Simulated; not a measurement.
# GaP (F-43m): mode 4 T2 against volume, fitted and tested on a withheld row

System: GaP (F-43m), 1 P and 1 Ga in the cell. From the study “Phonons of GaP (F-43m) against volume”.

Method: DFT PBE, scalar-relativistic, plane waves, PAW; PAW set soft_1. Settings shared by all rows: cutoff 420 eV. With the field response the log warns that the k mesh is coarse for the force constants too, so the frequencies are to be taken as unconverged. These are harmonic frequencies at zero temperature: anharmonic shifts, linewidths and thermal expansion are left out. Only the zone centre was solved, so an instability at another wavevector cannot show here.

Without the LO-TO term; each mode is tracked from rest by its pattern, and modes that stay within 0.3 cm⁻¹ of each other stand once; shape and atoms are relaxed in each cell where symmetry leaves them free.

Results; the value marked ? is withheld:

```tsv
volume (Å³/atom)	mode 4 T2 (cm⁻¹)
18.784	391.40
19.201	381.25
19.619	?
20.036	362.19
20.454	353.22
20.662	348.87
20.871	344.61
21.288	336.31
21.706	328.33
22.123	320.62
```

**Question.** What mode 4 T2 should the row at volume = 19.619 Å³/atom hold? Fit a suitable law to the other rows.

**Law.** A mode obeys ln ω = const − γ ln V where its Grüneisen parameter γ is constant; over this range γ drifts, so a cubic in u = ln(V/20.662) is fitted. In symbols, ln ω = c0 + c1 u + c2 u² + c3 u³, with mode 4 T2 in cm⁻¹.

**Fit.** Least squares on 9 rows gives c0 = 5.8547, c1 = -1.2239, c2 = -0.17451 and c3 = 0.066949.

```tsv
volume (Å³/atom)	ln ω	computed	fit	computed − fit
18.784	5.9697	391.40	391.382	0.018
19.201	5.9435	381.25	381.263	-0.013
20.036	5.8922	362.19	362.197	-0.007
20.454	5.8671	353.22	353.211	0.009
20.662	5.8547	348.87	348.870	0.000
20.871	5.8424	344.61	344.593	0.017
21.288	5.8180	336.31	336.304	0.006
21.706	5.7940	328.33	328.309	0.021
22.123	5.7703	320.62	320.630	-0.010
```

At u = 0 the slope gives γ = −c1 = 1.22, and γ changes by −2 c2 = 0.349 per unit of ln V.

**Prediction.** At volume = 19.619 Å³/atom, the fit gives ln ω = 5.9176, so the law predicts 371.526 cm⁻¹. The computed value is 371.52 cm⁻¹, within one unit of its last digit of the prediction. The row lies between fitted rows, so this is an interpolation.

Wall times in the study that this comes from, which may hold more runs than are used here (PBE, GaP, 2 atoms, cutoff 420 eV), all on 4 threads of Intel Xeon at 2.70GHz, shared host:

| run | k-mesh | runs | wall time |
| --- | --- | --- | --- |
| cell relaxation | 8×8×8 | 1 | 4.2 s |
| cell relaxation | 12×12×12 | 1 | 2.9 s |
| DFPT phonons and Raman tensors | 12×12×12 | 1 | 2.2 min |
| SCF | 12×12×12 | 9 | 1.2 to 1.7 s each |
| DFPT phonons | 12×12×12 | 9 | 38 to 49 s each |

[Logs are printed without paths, hosts, clocks, repeated set-up lines and the standing remarks that a program may print on its own settings, such as how far it seeks lower states.]

[Hosts, paths, dates, database ids (printed as entryN), source tags and the programs' standing remarks are cut or masked in the printed files.]
